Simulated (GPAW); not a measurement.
**Local fields in the dielectric function of H6PbCBr3N (Pm)**

Aim: the dielectric function of H6PbCBr3N (Pm), with and without local fields.

Calculated with GPAW 26.7.0; LDA and many-body steps on it, plane waves.

This is a report of a sequence of runs, with most program output left out.

### Step 1. The structure

It takes space group Pm (No. 6, monoclinic). The conventional cell has a = 6.039 Å, b = 6.060 Å, c = 6.128 Å, α = 90.00°, β = 90.07°, γ = 90.00°. Nearest to H lie 1 N at 1.04 Å. Nearest to H lie 1 C at 1.09 Å. Nearest to H lie 1 C at 1.10 Å. Pb has 6 Br at 2.98 to 3.11 Å nearest. C has 3 H at 1.09 to 1.10 Å and 1 N at 1.49 Å nearest. Farther neighbours and most contacts between anions are not listed.

As a file:

```xyz
12
Lattice="6.0385 0.0000 0.0000 0.0000 6.0597 0.0000 -0.0077 0.0000 6.1282" Properties=species:S:1:pos:R:3 pbc="T T T"
H     1.3105    5.2241    5.9332
H     1.0720    0.0000    1.2173
H     4.9819    5.1625    0.3776
H     5.2433    0.0000    4.9743
H     4.9819    0.8972    0.3776
H     1.3105    0.8356    5.9332
Pb    2.8662    3.0298    2.9292
C     5.4108    0.0000    6.0578
Br    2.5893    3.0298    5.9612
Br    2.6219    0.0000    3.1420
Br    5.8331    3.0298    2.7009
N     0.8488    0.0000    0.1990
```

The cell and positions are those that the Materials Project relaxed with its own functionals (PBE, PBE+U or r2SCAN), kept fixed. Spin-orbit coupling is left out unless a step names it.

### Step 2. Empty states on the mesh, 4×4×4 mesh, 298 bands

This step: GPAW 26.7.0; DFT, LDA, plane waves, PAW.

The sums over transitions need many empty states on a uniform mesh; this step solves for them.

The input, run.py:

```python
import json
import numpy as np
from gpaw.mpi import world
from gpaw import GPAW

calc = GPAW('gs.gpw').fixed_density(kpts={'size': (4, 4, 4), 'gamma': True},
    nbands=347,
    convergence={'bands': 298},
    txt='nscf.txt')
calc.write('full.gpw', mode='all')
res = {}
kpts = calc.get_ibz_k_points()
res['kpts'] = kpts
res['eigenvalues'] = [calc.get_eigenvalues(kpt=k) for k in range(len(kpts))]
res['n_electrons'] = calc.get_number_of_electrons()

if world.rank == 0:
    with open('result.json', 'w') as f:
        json.dump(res, f, default=lambda x: x.tolist())
```

Launch:

```sh
$ mpirun -n 4 gpaw python run.py
```

The job ended after 18 min (4 MPI ranks of Arm Neoverse V1, shared host; peak memory 2.8 GiB).

This step gave:

| Quantity | Value |
| --- | --- |
| gap | 1.898 eV |
| k of the valence top | 0.5, 0.5, 0.5 |
| k of the conduction bottom | 0.5, 0.5, 0.5 |
| least direct gap | 1.898 eV |
| k points computed | 30 |
| lowest point of the top converged band, above the valence top | 61.9555 eV |

On this mesh the gap is 1.898 eV.

### Step 3. RPA response

The response function is computed on a frequency grid, with local fields up to the given cutoff.

This step: linear response, RPA, on LDA, plane waves, PAW.

The input, run.py:

```python
import json
import numpy as np
from gpaw.mpi import world
from gpaw.response.df import DielectricFunction

df = DielectricFunction('full.gpw',
    ecut=50,
    nbands=298,
    eta=0.2,
    frequencies={'type': 'nonlinear', 'domega0': 0.05, 'omega2': 10.0},
    intraband=False,
    txt='df.txt')
res = {'optical': {}, 'eels': []}
for d in 'xyz':
    y0, y = df.get_dielectric_function(direction=d, xc='RPA', filename=None)
    res['optical'][d] = [y0.real, y0.imag, y.real, y.imag]
res['w'] = df.get_frequencies()
for q_c in [[0.25, 0, 0], [0.5, 0, 0], [0.75, 0, 0], [1.25, 0, 0]]:
    res['eels'].append(df.get_eels_spectrum(q_c=q_c, xc='RPA', filename=None))

if world.rank == 0:
    with open('result.json', 'w') as f:
        json.dump(res, f, default=lambda x: x.tolist())
```

Launch:

```sh
$ mpirun -n 4 gpaw python run.py
```

Wall time 5.5 min (4 MPI ranks); peak memory 3.9 GiB; 22 min of CPU time.

Numbers from this step:

```
ε at zero frequency           : 4.890
the same without local fields : 5.495
```

The static value is 4.89.

The ε₂ has structure finer than the step of the table below, so its rows give means over 2 eV, whole bins alone (the curve runs from 0 to 39.8 eV). Peaks (eV: height): xx, no local fields 3.0: 8.83, 8.2: 2.81; xx, local fields 3.0: 8.41; yy, no local fields 3.4: 6.84, 7.2: 2.87; yy, local fields 3.4: 6.35; zz, no local fields 3.6: 6.06, 9.8: 2.71.

RPA, broadening 0.2 eV. Table of ε₂ by photon energy; means over each step:

```tsv
photon energy (eV)	xx, no local fields	xx, local fields	yy, no local fields	yy, local fields	zz, no local fields	zz, local fields
2	3.46	3.06	2.05	1.81	1.91	1.69
4	3.79	3.67	4.19	3.93	3.98	3.72
6	1.81	1.48	2.17	1.73	2.03	1.64
8	2.65	1.70	2.69	1.85	2.51	1.65
10	2.20	1.62	2.41	1.76	2.43	1.69
12	1.87	1.39	1.55	1.29	1.70	1.34
14	1.39	1.03	1.26	0.874	1.36	0.994
16	1.14	0.841	1.05	0.740	1.06	0.756
18	0.665	0.685	0.733	0.655	0.699	0.657
20	0.513	0.600	0.533	0.569	0.538	0.579
22	0.322	0.479	0.368	0.461	0.367	0.471
24	0.210	0.324	0.243	0.354	0.244	0.350
26	0.177	0.294	0.183	0.307	0.185	0.313
28	0.135	0.246	0.142	0.244	0.142	0.247
30	0.114	0.189	0.122	0.200	0.122	0.205
32	0.0989	0.156	0.102	0.166	0.105	0.172
34	0.0909	0.132	0.0929	0.138	0.0913	0.142
36	0.0804	0.110	0.0824	0.120	0.0815	0.118
38	0.0742	0.0947	0.0726	0.102	0.0724	0.100
```

The loss function has structure finer than the step of the table below, so its rows give means over 2 eV, whole bins alone (the curve runs from 0 to 39.8 eV). Peaks (eV: height): xx 5.4: 0.440, 14.6: 0.826, 17.2: 0.902, 22.0: 0.956; yy 4.2: 0.441, 5.4: 0.415, 14.4: 0.838, 20.6: 0.847; zz 5.4: 0.403, 14.8: 0.863, 19.0: 0.814, 20.6: 0.859.

Optical limit, local fields. Table of loss function by energy loss; means over each step:

```tsv
energy loss (eV)	xx	yy	zz
2	0.0379	0.0395	0.0394
4	0.316	0.251	0.256
6	0.371	0.329	0.341
8	0.304	0.342	0.332
10	0.465	0.443	0.434
12	0.530	0.654	0.573
14	0.771	0.816	0.775
16	0.732	0.759	0.760
18	0.839	0.742	0.763
20	0.825	0.791	0.777
22	0.906	0.784	0.796
24	0.690	0.654	0.649
26	0.550	0.562	0.565
28	0.478	0.458	0.460
30	0.361	0.360	0.369
32	0.278	0.290	0.299
34	0.223	0.229	0.237
36	0.177	0.189	0.189
38	0.146	0.156	0.153
```

The -Im 1/eps(q) has structure finer than the step of the table below, so its rows give means over 1 eV, whole bins alone (the curve runs from 0 to 39.8 eV). Peaks (eV: height): q = 0.260 1/A 5.8: 0.430, 14.0: 0.784, 22.0: 0.895; q = 0.520 1/A 22.2: 0.869; q = 0.780 1/A 22.2: 0.902; q = 1.301 1/A 23.0: 0.700.

RPA, local fields; q along the first reciprocal vector. Table of -Im 1/eps(q) by energy loss; means over each step:

```tsv
energy loss (eV)	q = 0.260 1/A	q = 0.520 1/A	q = 0.780 1/A	q = 1.301 1/A
1	0.00332	0.00210	0.00163	8.5e-4
2	0.0116	0.00618	0.00482	0.00241
3	0.0505	0.0331	0.0224	0.0114
4	0.101	0.0604	0.0561	0.0238
5	0.197	0.0841	0.0784	0.0355
6	0.397	0.136	0.0941	0.0514
7	0.306	0.260	0.115	0.0598
8	0.287	0.278	0.191	0.0960
9	0.341	0.289	0.240	0.130
10	0.446	0.352	0.269	0.148
11	0.457	0.380	0.283	0.155
12	0.499	0.429	0.385	0.190
13	0.624	0.562	0.433	0.232
14	0.752	0.678	0.466	0.249
15	0.738	0.669	0.448	0.233
16	0.664	0.643	0.533	0.254
17	0.790	0.724	0.668	0.308
18	0.807	0.793	0.736	0.352
19	0.800	0.801	0.743	0.401
20	0.769	0.790	0.754	0.447
21	0.812	0.806	0.758	0.478
22	0.877	0.848	0.864	0.616
23	0.791	0.805	0.826	0.688
24	0.643	0.661	0.675	0.622
25	0.551	0.572	0.596	0.613
26	0.526	0.530	0.545	0.605
27	0.510	0.512	0.520	0.577
28	0.456	0.456	0.463	0.511
29	0.414	0.406	0.413	0.481
30	0.353	0.351	0.362	0.433
31	0.303	0.310	0.325	0.401
32	0.276	0.283	0.300	0.370
33	0.248	0.256	0.266	0.321
34	0.225	0.233	0.246	0.299
35	0.203	0.213	0.228	0.280
36	0.181	0.188	0.203	0.251
37	0.170	0.179	0.195	0.239
38	0.156	0.168	0.185	0.228
39	0.149	0.159	0.175	0.211
```

### Step 4. ALDA response

This step: linear response, ALDA, on LDA, plane waves, PAW.

run.py, as its differences from that of step 3:

```diff
@@ -14,7 +14,7 @@
 for d in 'xyz':
-    y0, y = df.get_dielectric_function(direction=d, xc='RPA', filename=None)
+    y0, y = df.get_dielectric_function(direction=d, xc='ALDA', filename=None)
     res['optical'][d] = [y0.real, y0.imag, y.real, y.imag]
 res['w'] = df.get_frequencies()
-for q_c in [[0.25, 0, 0], [0.5, 0, 0], [0.75, 0, 0], [1.25, 0, 0]]:
-    res['eels'].append(df.get_eels_spectrum(q_c=q_c, xc='RPA', filename=None))
+for q_c in [[0.75, 0, 0]]:
+    res['eels'].append(df.get_eels_spectrum(q_c=q_c, xc='ALDA', filename=None))
```

Launch:

```sh
$ mpirun -n 4 gpaw python run.py
```

Elapsed: 3 min, on 4 MPI ranks; peak memory 4 GiB.

This step gave:

```yaml
eps_at_zero_frequency: 5.173
the_same_without_local_fields: 5.495
```

The static value is 5.17.

The ε₂ has structure finer than the step of the table below, so its rows give means over 2 eV, whole bins alone (the curve runs from 0 to 39.8 eV). Peaks (eV: height): xx, no local fields 3.0: 8.83, 8.2: 2.81; xx, local fields 3.0: 8.81; yy, no local fields 3.4: 6.84, 7.2: 2.87; yy, local fields 3.4: 6.75; zz, no local fields 3.6: 6.06, 9.8: 2.71.

ALDA, broadening 0.2 eV. The ε₂ by photon energy; means over each step:

```tsv
photon energy (eV)	xx, no local fields	xx, local fields	yy, no local fields	yy, local fields	zz, no local fields	zz, local fields
2	3.46	3.39	2.05	1.99	1.91	1.86
4	3.79	3.71	4.19	4.10	3.98	3.89
6	1.81	1.62	2.17	1.92	2.03	1.80
8	2.65	1.97	2.69	2.08	2.51	1.90
10	2.20	1.74	2.41	1.90	2.43	1.85
12	1.87	1.59	1.55	1.39	1.70	1.47
14	1.39	1.10	1.26	0.953	1.36	1.06
16	1.14	0.889	1.05	0.794	1.06	0.812
18	0.665	0.665	0.733	0.677	0.699	0.660
20	0.513	0.581	0.533	0.553	0.538	0.562
22	0.322	0.443	0.368	0.441	0.367	0.444
24	0.210	0.301	0.243	0.325	0.244	0.326
26	0.177	0.272	0.183	0.273	0.185	0.278
28	0.135	0.218	0.142	0.213	0.142	0.216
30	0.114	0.172	0.122	0.177	0.122	0.182
32	0.0989	0.145	0.102	0.148	0.105	0.155
34	0.0909	0.121	0.0929	0.126	0.0913	0.127
36	0.0804	0.102	0.0824	0.109	0.0815	0.109
38	0.0742	0.0870	0.0726	0.0925	0.0724	0.0909
```

### Step 5. RPA response, local-field cutoff (4×4×4 mesh, 298 bands, screening to 5 eV, broadening 0.2 eV)

This step: linear response, RPA, on LDA, plane waves, PAW.

run.py, as its differences from that of step 4:

```diff
@@ -6,3 +6,3 @@
 df = DielectricFunction('full.gpw',
-    ecut=50,
+    ecut=5,
     nbands=298,
@@ -14,3 +14,3 @@
 for d in 'xyz':
-    y0, y = df.get_dielectric_function(direction=d, xc='ALDA', filename=None)
+    y0, y = df.get_dielectric_function(direction=d, xc='RPA', filename=None)
     res['optical'][d] = [y0.real, y0.imag, y.real, y.imag]
@@ -18,3 +18,3 @@
 for q_c in [[0.75, 0, 0]]:
-    res['eels'].append(df.get_eels_spectrum(q_c=q_c, xc='ALDA', filename=None))
+    res['eels'].append(df.get_eels_spectrum(q_c=q_c, xc='RPA', filename=None))
```

Launch:

```sh
$ mpirun -n 4 gpaw python run.py
```

Wall time 2.5 min (4 MPI ranks); peak memory 2.5 GiB; 9.8 min of CPU time.

This step gave:

- ε at zero frequency: 5.461
- the same without local fields: 5.495

The static value is 5.46.

The ε₂ has structure finer than the step of the table below, so its rows give means over 2 eV, whole bins alone (the curve runs from 0 to 39.8 eV). Peaks (eV: height): xx, no local fields 3.0: 8.83, 8.2: 2.81; xx, local fields 3.0: 8.93; yy, no local fields 3.4: 6.84, 7.2: 2.87; yy, local fields 3.4: 6.89; zz, no local fields 3.6: 6.06, 9.8: 2.71.

RPA, broadening 0.2 eV. ε₂ against photon energy; means over each step:

```tsv
photon energy (eV)	xx, no local fields	xx, local fields	yy, no local fields	yy, local fields	zz, no local fields	zz, local fields
2	3.46	3.48	2.05	2.05	1.91	1.91
4	3.79	3.89	4.19	4.26	3.98	4.04
6	1.81	1.73	2.17	2.04	2.03	1.92
8	2.65	2.26	2.69	2.39	2.51	2.22
10	2.20	1.94	2.41	2.28	2.43	2.24
12	1.87	2.14	1.55	1.97	1.70	2.13
14	1.39	1.40	1.26	1.26	1.36	1.37
16	1.14	1.11	1.05	1.01	1.06	1.01
18	0.665	0.659	0.733	0.725	0.699	0.694
20	0.513	0.522	0.533	0.535	0.538	0.540
22	0.322	0.339	0.368	0.368	0.367	0.367
24	0.210	0.224	0.243	0.236	0.244	0.239
26	0.177	0.188	0.183	0.182	0.185	0.187
28	0.135	0.143	0.142	0.143	0.142	0.144
30	0.114	0.117	0.122	0.124	0.122	0.124
32	0.0989	0.102	0.102	0.102	0.105	0.106
34	0.0909	0.0925	0.0929	0.0920	0.0913	0.0910
36	0.0804	0.0825	0.0824	0.0818	0.0815	0.0813
38	0.0742	0.0754	0.0726	0.0714	0.0724	0.0717
```

### Step 6. RPA response, fewer bands (4×4×4 mesh, 27 bands, screening to 50 eV, broadening 0.2 eV)

run.py, as its differences from that of step 5:

```diff
@@ -6,4 +6,4 @@
 df = DielectricFunction('full.gpw',
-    ecut=5,
-    nbands=298,
+    ecut=50,
+    nbands=27,
     eta=0.2,
@@ -17,3 +17,3 @@
 res['w'] = df.get_frequencies()
-for q_c in [[0.75, 0, 0]]:
+for q_c in []:
     res['eels'].append(df.get_eels_spectrum(q_c=q_c, xc='RPA', filename=None))
```

Launch:

```sh
$ mpirun -n 4 gpaw python run.py
```

It took 8.6 s on 4 MPI ranks; peak memory 2.6 GiB; 34 s of CPU time.

Numbers from this step:

| Item | Value |
| --- | --- |
| ε at zero frequency | 3.714 |
| the same without local fields | 3.887 |

### Step 7. RPA response, scissors (4×4×4 mesh, 298 bands, screening to 50 eV, broadening 0.2 eV)

run.py, as its differences from that of step 6:

```diff
@@ -7,3 +7,3 @@
     ecut=50,
-    nbands=27,
+    nbands=298,
     eta=0.2,
@@ -11,2 +11,3 @@
     intraband=False,
+    eshift=1.0,
     txt='df.txt')
```

Launch:

```sh
$ mpirun -n 4 gpaw python run.py
```

Wall time 98 s (4 MPI ranks); peak memory 3.8 GiB.

This step gave:

| Property | Result |
| --- | --- |
| ε at zero frequency | 4.154 |
| the same without local fields | 4.637 |

The static value is 4.15.

### Step 8. RPA response, unknown integration mode (4×4×4 mesh, 298 bands, screening to 30 eV, broadening 0.2 eV)

run.py, as its differences from that of step 7:

```diff
@@ -6,3 +6,3 @@
 df = DielectricFunction('full.gpw',
-    ecut=50,
+    ecut=30,
     nbands=298,
@@ -11,3 +11,3 @@
     intraband=False,
-    eshift=1.0,
+    integrationmode='gaussian',
     txt='df.txt')
```

Launch:

```sh
$ mpirun -n 4 gpaw python run.py
```

It took 12 s on 4 MPI ranks; peak memory 0.79 GiB.

The run stopped with an error after 12 s.

The program's words: ValueError: Integration mode "gaussian" not implemented.

The fault put into this input: unknown integration mode.

### Step 9. The runs together

Times are wall times on 4 MPI ranks of Arm Neoverse V1, shared host, good to a factor of about two.

```tsv
run	ε(0)	without local fields	time
RPA response	4.89	5.50	5.5 min
ALDA response	5.17	5.50	3 min
RPA response, local-field cutoff (4×4×4 mesh, 298 bands, screening to 5 eV, broadening 0.2 eV)	5.46	5.50	2.5 min
RPA response, fewer bands (4×4×4 mesh, 27 bands, screening to 50 eV, broadening 0.2 eV)	3.71	3.89	8.6 s
RPA response, scissors (4×4×4 mesh, 298 bands, screening to 50 eV, broadening 0.2 eV)	4.15	4.64	98 s
```

### Step 10. Outcome

```yaml
rpa_response: ε(0) 4.89
alda_response: ε(0) 5.17
rpa_response_local_field_cutoff_4x4x4_mesh_298_bands_screening_to_5_ev_broadening_0p2_ev: ε(0) 5.46
rpa_response_fewer_bands_4x4x4_mesh_27_bands_screening_to_50_ev_broadening_0p2_ev: ε(0) 3.71
rpa_response_scissors_4x4x4_mesh_298_bands_screening_to_50_ev_broadening_0p2_ev: ε(0) 4.15
```

**Reading.** In the optical limit the electronic ε(0) is 4.89, against 5.50 without local fields. ALDA response: ε(0) = 5.17. RPA response, local-field cutoff (4×4×4 mesh, 298 bands, screening to 5 eV, broadening 0.2 eV): ε(0) = 5.46. RPA response, fewer bands (4×4×4 mesh, 27 bands, screening to 50 eV, broadening 0.2 eV): ε(0) = 3.71. RPA response, scissors (4×4×4 mesh, 298 bands, screening to 50 eV, broadening 0.2 eV): ε(0) = 4.15. ε(0) converges slowly with a Γ-centred mesh, and this one is not shown settled. Unless a shift is named, the levels are those of the density functional, and only a kernel with a long-range part can bind an exciton.

[Paths, hosts, dates, memory and timing lines, banners, echoed tables and standing remarks are left out of the program output.]

[Logs are printed without paths, hosts, clocks, repeated set-up lines and the standing remarks that a program may print on its own settings, such as how far it seeks lower states.]

[Runs of the session that timed out or met a known fault of the program may be left out.]

[Hosts, paths, dates, database ids (printed as entryN), source tags and the programs' standing remarks are cut or masked in the printed files.]
